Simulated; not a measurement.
**MgSe: muon and muonium states**

Wanted: stable muon positions in MgSe, their energies and their couplings to electrons and nuclei. The muon is a hydrogen atom in the runs.

Program: an electronic-structure code. Level of theory: DFT, PBE, plane-wave PAW, PAW set soft_1, spin-polarised where the cell is neutral, scalar-relativistic. Results are calculated unless marked as measured.

The database entry behind the starting cell differs from later determinations by our own check (0.1 to 0.3 % short, probably kX units), so it need not match the best structure at ambient conditions.

## Step 1: Starting point

The cell holds 17 atoms: 8 Se, 8 Mg and 1 H. Cell: a = 7.709 Å, b = 7.709 Å, c = 7.709 Å, α = 90.0°, β = 120.0°, γ = 120.0°. It derives from MgSe. Nearest the centre at fractional (0.265, 0.134, 0.386): H17 at 0.00 Å, Se3 at 2.29 Å, Mg9 at 2.30 Å, Mg13 at 2.33 Å, Se4 at 2.34 Å, Mg15 at 2.39 Å, Se2 at 2.40 Å, Se6 at 2.42 Å. The cell carries charge +1.

## Step 2: Start at (0.265, 0.134, 0.386), cell charge +1

The muon is put into a void, 2.29 Å from the nearest atom. The cell has one electron fewer, as for a bare positive muon.

Contents of input.yaml:

```yaml
crystal:
  lattice:
    - [0.0, 5.451, -5.451]
    - [5.451, -5.451, 0.0]
    - [-5.451, -5.451, 0.0]
  atoms:
    - { symbol: Se, position: [0.0, 0.25, 0.75] }
    - { symbol: Se, position: [0.0, 0.25, 0.25] }
    - { symbol: Se, position: [0.5, 0.25, 0.75] }
    - { symbol: Se, position: [0.5, 0.25, 0.25] }
    - { symbol: Se, position: [0.0, 0.75, 0.75] }
    - { symbol: Se, position: [0.0, 0.75, 0.25] }
    - { symbol: Se, position: [0.5, 0.75, 0.75] }
    - { symbol: Se, position: [0.5, 0.75, 0.25] }
    - { symbol: Mg, position: [0.5, 0.5, 0.5] }
    - { symbol: Mg, position: [0.5, 0.5, 0.0] }
    - { symbol: Mg, position: [0.0, 0.5, 0.5] }
    - { symbol: Mg, position: [0.0, 0.5, 0.0] }
    - { symbol: Mg, position: [0.5, 0.0, 0.5] }
    - { symbol: Mg, position: [0.5, 0.0, 0.0] }
    - { symbol: Mg, position: [0.0, 0.0, 0.5] }
    - { symbol: Mg, position: [0.0, 0.0, 0.0] }
    - { symbol: H, position: [0.26454, 0.1341, 0.3858] }
total_charge: 1
kpoints:
  mp_grid: { grid: [2, 2, 2] }
scf:
  lower_state_search: "off"
  occupations: { method: fermi_dirac, width: 0.02 }
hamiltonian:
  xc: pbe
  pseudopotentials: { kind: paw, paw: { folder: soft_1 } }
output:
  forces: true
# [... lines on directions and stored grids left out ...]
relax:
  f_tol: 0.03
  max_steps: 35
```

On the command line:

```console
$ dft run input.yaml --threads 4 --pin off --max-ram 8192MiB --backend cpu --events-out ev --progress --plain --runs-dir out
```

Numbers of over 12 decimals in the logs are rounded to 6 here.

What it wrote:

```text
Engine: dft, aarch64-unknown-linux-gnu
Pseudopotentials: kind: paw
Pseudopotential: Se, paw, valence charge 16, recommended cutoff 420 eV (normal), soft_1/Se.paw
Pseudopotential: Mg, paw, valence charge 10, recommended cutoff 420 eV (normal), soft_1/Mg.paw
Pseudopotential: H, paw, valence charge 1, recommended cutoff 420 eV (normal), soft_1/H.paw
Functional definition: PBE
  parameter kappa = 0.804
  parameter beta = 0.066725
  exchange = pbe_x(kappa = kappa, mu = beta*pi^2/3)
  correlation = pbe_c(beta = beta)
Crystal: 17 atoms, lattice volume = 323.935 Å³
Basis set: ecut = 420 eV, 6303 PW (Γ), exchange–correlation on 108×108×108 points (8 copies of the dense FFT grid, shifted against one another)
Bands: 125, of which v1, the nominal top of the filled ones, is band 104 counted from 1 (103 counted from 0)
Symmetry: 1 space group operations
Space group: P1 (ITA 1), of the structure as read, at distance tolerance 6.9e-5 Å
k-points: 8
Non-local potential: Se, projectors of the file, l = 0: 2, l = 1: 2, l = 2: 3, l = 3: 1
Non-local potential: Mg, projectors of the file, l = 0: 3, l = 1: 2, l = 2: 1
Non-local potential: H, projectors of the file, l = 0: 2, l = 1: 1
PAW form: soft (Blöchl's): semilocal exchange-correlation on the pseudo side does not see the compensation charge
PAW one-centre angular grid: Se, 590 points (default); XC on 64 Gauss nodes
PAW one-centre angular grid: Mg, 110 points (default); XC on 64 Gauss nodes
PAW one-centre angular grid: H, 110 points (default); XC on 64 Gauss nodes
Initial density: superposition of atomic densities (chi_scale 0.1, normalization cell, long waves kept (reshape's long-wave potential 0.00 eV rms))
Initial wavefunctions: pseudopotential atomic-orbital guess
Functional: x = pbe(κ = 0.804, μ = 0.219515), c = pbe(β = 0.066725)
SCF iter   1: F=—  HF=-59184.976347 eV  |F-HF|=—  |Δ(HF+E_count)|=         —  Δρ=5.00e-2  dr2=4.42e0  ethr=3.10e-3  ⟨swp⟩=5.9  Hψ=3833  notcnv=0  defer=29
preconditioner: auto → Resta (q_TF=auto, 2.534 Å⁻¹)  ε∞=3.7  [insulator: Δε(μ)=0.907 eV  Ē_g=9.983 eV  σ=0.020 eV  W_gap=0.64  n_scr=88 (ndim 8)  ℏωp=16.5 eV  f_vac=0.000  D(μ)=8.31/eV (n_scr^D=58)  ε∞_Penn≈3.7]
SCF iter   2: F=—  HF=-59184.090468 eV  |F-HF|=—  |Δ(HF+E_count)|=   8.86e-1  Δρ=2.45e-2  dr2=1.19e0  ethr=2.12e-3  ⟨swp⟩=2.0  Hψ=1656  notcnv=0  defer=112
SCF iter   3: F=—  HF=-59184.125472 eV  |F-HF|=—  |Δ(HF+E_count)|=   3.50e-2  Δρ=4.35e-3  dr2=5.46e-2  ethr=5.73e-4  ⟨swp⟩=2.5  Hψ=1400  notcnv=0  defer=112
SCF iter   4: F=—  HF=-59184.145251 eV  |F-HF|=—  |Δ(HF+E_count)|=   1.98e-2  Δρ=9.44e-4  dr2=3.37e-3  ethr=2.63e-5  ⟨swp⟩=2.5  Hψ=1719  notcnv=0  defer=112
[...]
relax step  10: F+E_penalty+E_count = -59185.24622183 eV  Δ(F+E_penalty+E_count) = -6.730e-3 eV  max|allowed force component| = 1.060e-1 eV/Å  Δτ_max = 0.1904 Å  (7 SCF iters, accepted)
[...]
relax step  12: F+E_penalty+E_count = -59185.25050939 eV  Δ(F+E_penalty+E_count) = -7.574e-4 eV  max|allowed force component| = 3.522e-3 eV/Å  Δτ_max = 0.0076 Å  (6 SCF iters, accepted)
NSCF: frozen V_eff on 8 k-points
[...]
SCF converged after 6 iterations
Free energy (F): -59185.250509 eV
Harris-Foulkes:  -59185.250509 eV  (|F-HF|=1.30e-9)
Internal energy: -59185.250509 eV  (E = F + TS)
E sigma→0 (E₀):  -59185.250509 eV
Fermi energy:    8.322468 eV
[...]
--- Forces (eV/Å), atoms counted from 1 ---
  atom   1  Se    -0.00259968     0.00031210    -0.00021954
  atom   2  Se    -0.00120100    -0.00181458     0.00022428
  atom   3  Se     0.00175293     0.00196846    -0.00195348
  atom   4  Se    -0.00023676    -0.00021290    -0.00014931
  atom   5  Se     0.00044646    -0.00260006    -0.00034453
  atom   6  Se    -0.00182548    -0.00132088     0.00013359
  atom   7  Se     0.00259803     0.00251323    -0.00035191
  atom   8  Se    -0.00037673    -0.00037651    -0.00012004
[...]
atom  14  Mg    -0.00352204     0.00078573    -0.00011940
  atom  15  Mg     0.00277582     0.00291638     0.00155341
  atom  16  Mg    -0.00042770    -0.00033446     0.00244529
  atom  17  H      0.00092161     0.00052963     0.00059089
  max |Σ_I F_I| component: 9.64e-6 eV/Å
--- Band table (eV; the first three rows and the last of 8) ---
  k-point 0: bands = [... 100 lower, 7.2189, 7.4898, 7.5683, 7.5790, 9.0566, 9.2477, 9.5484, 10.0613, ... 17 higher]
  k-point 1: bands = [... 100 lower, 7.1327, 7.2568, 7.2763, 7.3170, 10.9239, 11.0900, 11.1026, 11.1575, ... 17 higher]
  k-point 2: bands = [... 100 lower, 7.1823, 7.2583, 7.2612, 7.2737, 9.4970, 10.7710, 11.0869, 11.0962, ... 17 higher]
  k-point 7: bands = [... 100 lower, 6.7023, 6.8757, 6.9758, 7.0848, 11.4549, 11.4922, 11.8335, 12.1523, ... 17 higher]
--- Relaxed structure (12 steps of the walk, 12 accepted, 0 SCFs on fresh bases) ---
  F+E_penalty+E_count = -59185.25050939 eV   max|allowed force component| = 3.522e-3 eV/Å
  atoms:
    - { symbol: Se, position: [-0.00989919, 0.241782, 0.743784] }
    - { symbol: Se, position: [-0.017778, 0.244644, 0.239812] }
    - { symbol: Se, position: [0.485935, 0.243081, 0.729988] }
    - { symbol: Se, position: [0.486173, 0.243193, 0.251206] }
    - { symbol: Se, position: [-0.00991001, 0.748525, 0.743780] }
    - { symbol: Se, position: [-0.017786, 0.737786, 0.239806] }
    - { symbol: Se, position: [0.486173, 0.743197, 0.745258] }
    - { symbol: Se, position: [0.486121, 0.743173, 0.234900] }
    - { symbol: Mg, position: [0.486198, 0.520808, 0.485779] }
    - { symbol: Mg, position: [0.486203, 0.502184, -0.00408885] }
    - { symbol: Mg, position: [-0.014425, 0.492895, 0.494644] }
    - { symbol: Mg, position: [-0.00783931, 0.496187, -0.0076249] }
    - { symbol: Mg, position: [0.486201, -0.034396, 0.485779] }
    - { symbol: Mg, position: [0.486204, -0.015749, -0.00409863] }
    - { symbol: Mg, position: [-0.020029, -0.00990593, 0.486314] }
    - { symbol: Mg, position: [-0.013188, -0.0064862, -0.00477945] }
    - { symbol: H, position: [0.486185, 0.243183, 0.525341] }
```

The job ended after 58 s (4 threads of Arm Neoverse V1, shared host; peak memory 1.1 GiB).

The steps of the relaxation:

| step | energy less that of the first step (eV) | largest force component (eV/Å) |
| --- | --- | --- |
| 1 | 0.0000 | 0.3498 |
| 2 | -0.1552 | 0.6780 |
| 3 | -0.4047 | 0.9818 |
| 4 | -0.7423 | 0.7988 |
| 5 | -0.9120 | 1.1123 |
| 6 | -1.0344 | 0.1677 |
| 7 | -1.0531 | 0.1307 |
| 8 | -1.0771 | 0.0655 |
| 9 | -1.0940 | 0.0556 |
| 10 | -1.1007 | 0.1060 |
| 11 | -1.1042 | 0.0541 |
| 12 | -1.1050 | 0.0035 |

The atoms that moved most (Å):

| atom | dx | dy | dz | length |
| --- | --- | --- | --- | --- |
| H17 | -0.166 | -0.147 | -1.208 | 1.228 |
| Mg9 | 0.191 | -0.111 | 0.075 | 0.233 |
| Mg13 | -0.110 | 0.190 | 0.075 | 0.232 |
| Se3 | 0.071 | 0.070 | 0.077 | 0.126 |
| Mg15 | 0.021 | 0.019 | 0.109 | 0.113 |
| Mg10 | 0.034 | -0.065 | 0.075 | 0.105 |
| Mg14 | -0.064 | 0.033 | 0.075 | 0.104 |
| Se2 | 0.026 | -0.012 | 0.097 | 0.101 |

Final coordinates:

```
Se Mg H
1.0
     0.00000    5.45100   -5.45100
     5.45100   -5.45100    0.00000
    -5.45100   -5.45100    0.00000
Se Mg H
8 8 1
Direct
  0.99010 0.24178 0.74378
  0.98222 0.24464 0.23981
  0.48594 0.24308 0.72999
  0.48617 0.24319 0.25121
  0.99009 0.74852 0.74378
  0.98221 0.73779 0.23981
  0.48617 0.74320 0.74526
  0.48612 0.74317 0.23490
  0.48620 0.52081 0.48578
  0.48620 0.50218 0.99591
  0.98558 0.49289 0.49464
  0.99216 0.49619 0.99238
  0.48620 0.96560 0.48578
  0.48620 0.98425 0.99590
  0.97997 0.99009 0.48631
  0.98681 0.99351 0.99522
  0.48618 0.24318 0.52534
```

Nearest to the muon at the end: Se 1.58 Å, Se 2.11 Å, Mg 2.16 Å, Mg 2.16 Å, Mg 3.21 Å, Mg 3.22 Å. The second moment of the nuclear dipoles gives a zero-field width Δ of 0.031 μs⁻¹, carried by rare isotopes, so the decay isn't the Gaussian Kubo-Toyabe form.

## Step 3: Start at (0.265, 0.134, 0.386), neutral cell

The muon is put into a void, 2.29 Å from the nearest atom. The cell keeps the electron, as for muonium.

Changes to input.yaml since step 2:

```diff
@@ -22,4 +22,5 @@
     - { symbol: Mg, position: [0.0, 0.0, 0.0] }
-    - { symbol: H, position: [0.26454, 0.1341, 0.3858] }
-total_charge: 1
+    - { symbol: H, position: [0.26454, 0.1341, 0.3858], spin: 0.8 }
+magnetization:
+  spin_polarized: true
 kpoints:
```

What it wrote:

```text
[...]
Crystal: 17 atoms, lattice volume = 323.935 Å³
Basis set: ecut = 420 eV, 6303 PW (Γ), exchange–correlation on 108×108×108 points (8 copies of the dense FFT grid, shifted against one another)
Bands: 126, of which v1, the nominal top of the filled ones, is band 105 counted from 1 (104 counted from 0)
Symmetry: 1 space group operations
[...]
k-points: 8
[...]
Starting moments: Σ|m| = 0.8 μB on 1 of 17 sites
[...]
SCF iter   1: F=—  HF=-59176.563718 eV  |F-HF|=—  |Δ(HF+E_count)|=         —  Δρ=2.38e-2 (↑2.30e-2 ↓2.38e-2)  dr2=4.33e0  dr2_m=2.33e-2  M=0.750 μB ∫|m|=0.758 μB  β_m=0.30  ethr=2.07e-3  ⟨swp⟩=1.7  Hψ=11043  notcnv=0
[...]
spin=Collinear: Resta preconditioning applied to the charge; magnetization (m = ρ↑ − ρ↓) channel mixes plain (no charge-response kernel on spin).
[...]
atoms:
    - { symbol: Se, position: [-0.025191, 0.245234, 0.737548] }
    - { symbol: Se, position: [-0.00252937, 0.241159, 0.248870] }
    - { symbol: Se, position: [0.485505, 0.242823, 0.781430] }
    - { symbol: Se, position: [0.485932, 0.243097, 0.204009] }
    - { symbol: Se, position: [-0.025124, 0.729849, 0.737592] }
    - { symbol: Se, position: [-0.00246657, 0.756531, 0.248886] }
    - { symbol: Se, position: [0.486259, 0.743197, 0.738247] }
    - { symbol: Se, position: [0.486131, 0.743125, 0.249065] }
    - { symbol: Mg, position: [0.486234, 0.489455, 0.493945] }
    - { symbol: Mg, position: [0.486401, 0.511737, -0.00645446] }
    - { symbol: Mg, position: [-0.019001, 0.490517, 0.483980] }
    - { symbol: Mg, position: [-0.018932, 0.490546, -0.00245872] }
    - { symbol: Mg, position: [0.486431, -0.00263162, 0.493999] }
    - { symbol: Mg, position: [0.486934, -0.025110, -0.00614271] }
    - { symbol: Mg, position: [-0.00941953, -0.00453191, 0.502761] }
    - { symbol: Mg, position: [-0.00857632, -0.00410532, -0.011353] }
    - { symbol: H, position: [0.485954, 0.243209, 0.491878] }
[key lines of the parts left out:]
SCF converged after 8 iterations
Magnetization: 0.0000 μB (104.5000 up, 104.5000 down)
Free energy (F): -59176.404727 eV
Fermi energy:    8.768785 eV
```

Run time: 4.8 min. Hardware: 4 threads; peak memory 1.4 GiB; 19 min of CPU time.

The steps of the relaxation:

| step | energy less that of the first step (eV) | largest force component (eV/Å) |
| --- | --- | --- |
| 1 | 0.0000 | 0.2541 |
| 2 | -0.0512 | 0.1181 |
| 3 | -0.0607 | 0.0250 |
| 4 | -0.0618 | 0.0099 |
| 5 | -0.0622 | 0.0049 |
| 6 | -0.0622 | 0.0041 |
| 7 | -0.0622 | 0.0025 |
| 8 | -0.0625 | 0.0177 |
| 9 | -0.1285 | 0.3479 |
| 10 | -0.2665 | 0.6478 |
| 11 | -0.4321 | 0.5451 |
| 12 | -0.5613 | 0.3994 |
| 13 | -0.6331 | 0.2230 |
| 14 | -0.6738 | 0.0649 |
| 15 | -0.6790 | 0.0178 |

The atoms that moved most (Å):

| atom | dx | dy | dz | length |
| --- | --- | --- | --- | --- |
| H17 | 0.017 | 0.034 | -1.207 | 1.208 |
| Se4 | 0.213 | 0.212 | 0.077 | 0.310 |
| Se3 | -0.210 | -0.211 | 0.079 | 0.308 |
| Mg10 | 0.099 | -0.103 | 0.074 | 0.161 |
| Mg14 | -0.103 | 0.099 | 0.071 | 0.160 |
| Se1 | 0.042 | -0.043 | 0.137 | 0.150 |
| Se5 | -0.042 | 0.041 | 0.137 | 0.149 |
| Mg12 | -0.038 | -0.038 | 0.103 | 0.116 |

Final coordinates:

```xyz
17
Lattice="0.0000 5.4510 -5.4510 5.4510 -5.4510 0.0000 -5.4510 -5.4510 0.0000" Properties=species:S:1:pos:R:3 pbc="T T T"
Se   -2.6836   -5.4945    0.1373
Se   -0.0420   -2.6849    0.0138
Se   -2.9359   -2.9367   -2.6465
Se    0.2131    0.2116   -2.6488
Se   -0.0422   -8.1360    0.1370
Se    2.7672   -5.4940    0.0134
Se    0.0270   -5.4248   -2.6506
Se    2.6931   -2.7585   -2.6499
Mg   -0.0245   -2.7101   -2.6505
Mg    2.8247   -0.1029   -2.6514
Mg    0.0356   -5.4156    0.1036
Mg    2.6874   -2.7638    0.1032
Mg   -2.7071   -0.0269   -2.6515
Mg   -0.1034    2.8246   -2.6543
Mg   -2.7653   -2.7672    0.0513
Mg    0.0395    0.0375    0.0467
H    -1.3555   -1.3580   -2.6489
```

Nearest to the muon at the end: Mg 1.90 Å, Mg 1.90 Å, Se 2.22 Å, Se 2.23 Å, Se 3.25 Å, Se 3.25 Å. The cell's moment is 0.00 μB: the start moment was lost and the run ended unpolarised, so it gives no muonium coupling; whether a polarised solution lies lower at this site wasn't tested.

## Step 4: Start at (-0.219, 0.175, 0.525), cell charge +1

The muon is put 1.51 Å from its nearest atom, a rough guess at a bonding site. The cell has one electron fewer, as for a bare positive muon.

Changes to input.yaml since step 3:

```diff
@@ -22,5 +22,4 @@
     - { symbol: Mg, position: [0.0, 0.0, 0.0] }
-    - { symbol: H, position: [0.26454, 0.1341, 0.3858], spin: 0.8 }
-magnetization:
-  spin_polarized: true
+    - { symbol: H, position: [-0.21877, 0.17494, 0.52481] }
+total_charge: 1
 kpoints:
@@ -35,3 +34,2 @@
   forces: true
-# [... lines on directions and stored grids left out ...]
 relax:
```

What it wrote:

```text
[...]
Crystal: 17 atoms, lattice volume = 323.935 Å³
Basis set: ecut = 420 eV, 6303 PW (Γ), exchange–correlation on 108×108×108 points (8 copies of the dense FFT grid, shifted against one another)
Bands: 125, of which v1, the nominal top of the filled ones, is band 104 counted from 1 (103 counted from 0)
Symmetry: 1 space group operations
[...]
k-points: 8
[...]
SCF iter   1: F=—  HF=-59185.806125 eV  |F-HF|=—  |Δ(HF+E_count)|=         —  Δρ=5.18e-2  dr2=5.53e0  ethr=3.10e-3  ⟨swp⟩=6.0  Hψ=3874  notcnv=0  defer=26
[...]
SCF iter   7: F=-59184.599722 eV  HF=-59184.599721 eV  |F-HF|=1.87e-7  |Δ(HF+E_count)|=   3.90e-5  Δρ=2.08e-5  dr2=1.49e-6  ethr=1.08e-8  ⟨swp⟩=4.1  Hψ=3542  notcnv=0
SCF 1 converged in 7 iterations: F = -59184.599722 eV  dr2 = 1.49e-6
[...]
F+E_penalty+E_count = -59185.25031760 eV   max|allowed force component| = 1.047e-2 eV/Å
  atoms:
    - { symbol: Se, position: [-0.010345, 0.245611, 0.739310] }
    - { symbol: Se, position: [0.00363327, 0.246930, 0.248395] }
    - { symbol: Se, position: [0.497376, 0.244293, 0.751903] }
    - { symbol: Se, position: [0.508734, 0.245613, 0.258345] }
    - { symbol: Se, position: [0.00359334, 0.750512, 0.751926] }
    - { symbol: Se, position: [-0.00667706, 0.745531, 0.242967] }
    - { symbol: Se, position: [0.503203, 0.745704, 0.752809] }
    - { symbol: Se, position: [0.497350, 0.740661, 0.248327] }
    - { symbol: Mg, position: [0.503143, 0.495310, 0.502498] }
    - { symbol: Mg, position: [0.513557, 0.505102, 0.00363243] }
    - { symbol: Mg, position: [0.021099, 0.522927, 0.493622] }
    - { symbol: Mg, position: [-0.00174899, 0.498633, 0.000994756] }
    - { symbol: Mg, position: [0.466603, -0.031522, 0.493511] }
    - { symbol: Mg, position: [0.503249, -0.00406176, 0.00320105] }
    - { symbol: Mg, position: [-0.00171028, -0.00756087, 0.494818] }
    - { symbol: Mg, position: [-0.00537458, -0.013940, 0.00377703] }
    - { symbol: H, position: [-0.214454, 0.245199, 0.534774] }
[key lines of the parts left out:]
SCF converged after 6 iterations
Free energy (F): -59185.250318 eV
Fermi energy:    8.319656 eV
```

Elapsed: 30 s, on 4 threads; peak memory 1.1 GiB.

The steps of the relaxation:

| step | energy less that of the first step (eV) | largest force component (eV/Å) |
| --- | --- | --- |
| 1 | 0.0000 | 2.2244 |
| 2 | -0.4587 | 0.6561 |
| 3 | -0.6005 | 0.1619 |
| 4 | -0.6233 | 0.3270 |
| 5 | -0.6416 | 0.1396 |
| 6 | -0.6453 | 0.0431 |
| 7 | -0.6474 | 0.0401 |
| 8 | -0.6506 | 0.0105 |

The atoms that moved most (Å):

| atom | dx | dy | dz | length |
| --- | --- | --- | --- | --- |
| H17 | 0.329 | -0.414 | -0.024 | 0.529 |
| Mg13 | -0.136 | 0.025 | 0.182 | 0.229 |
| Mg11 | 0.160 | 0.025 | -0.115 | 0.198 |
| Mg16 | -0.097 | 0.026 | 0.029 | 0.104 |
| Se4 | -0.069 | 0.026 | -0.048 | 0.088 |
| Mg10 | 0.008 | 0.026 | -0.074 | 0.079 |
| Se1 | 0.034 | 0.026 | 0.056 | 0.071 |
| Se8 | -0.042 | 0.046 | 0.014 | 0.064 |

The relaxed structure:

```cif
data_structure
_symmetry_space_group_name_H-M 'P 1'
_symmetry_Int_Tables_number 1
_cell_length_a 7.7089
_cell_length_b 7.7089
_cell_length_c 7.7089
_cell_angle_alpha 90.000
_cell_angle_beta 120.000
_cell_angle_gamma 120.000
_cell_volume 323.94
loop_
_atom_site_label
_atom_site_type_symbol
_atom_site_fract_x
_atom_site_fract_y
_atom_site_fract_z
_atom_site_occupancy
Se1 Se 0.98965 0.24561 0.73931 1
Se2 Se 0.00363 0.24693 0.24839 1
Se3 Se 0.49738 0.24429 0.75190 1
Se4 Se 0.50873 0.24561 0.25835 1
Se5 Se 0.00359 0.75051 0.75193 1
Se6 Se 0.99332 0.74553 0.24297 1
Se7 Se 0.50320 0.74570 0.75281 1
Se8 Se 0.49735 0.74066 0.24833 1
Mg9 Mg 0.50314 0.49531 0.50250 1
Mg10 Mg 0.51356 0.50510 0.00363 1
Mg11 Mg 0.02110 0.52293 0.49362 1
Mg12 Mg 0.99825 0.49863 0.00099 1
Mg13 Mg 0.46660 0.96848 0.49351 1
Mg14 Mg 0.50325 0.99594 0.00320 1
Mg15 Mg 0.99829 0.99244 0.49482 1
Mg16 Mg 0.99463 0.98606 0.00378 1
H17 H 0.78555 0.24520 0.53477 1
```

Nearest to the muon at the end: Se 1.57 Å, Se 2.13 Å, Mg 2.16 Å, Mg 2.16 Å, Mg 3.21 Å, Mg 3.21 Å. The second moment of the nuclear dipoles gives a zero-field width Δ of 0.031 μs⁻¹, carried by rare isotopes, so the decay isn't the Gaussian Kubo-Toyabe form.

(Part 1 of 2 ends here.)

[Logs are printed without paths, hosts, clocks, repeated set-up lines and the standing remarks that a program may print on its own settings, such as how far it seeks lower states.]

[Hosts, paths, dates, database ids (printed as entryN), source tags and the programs' standing remarks are cut or masked in the printed files.]
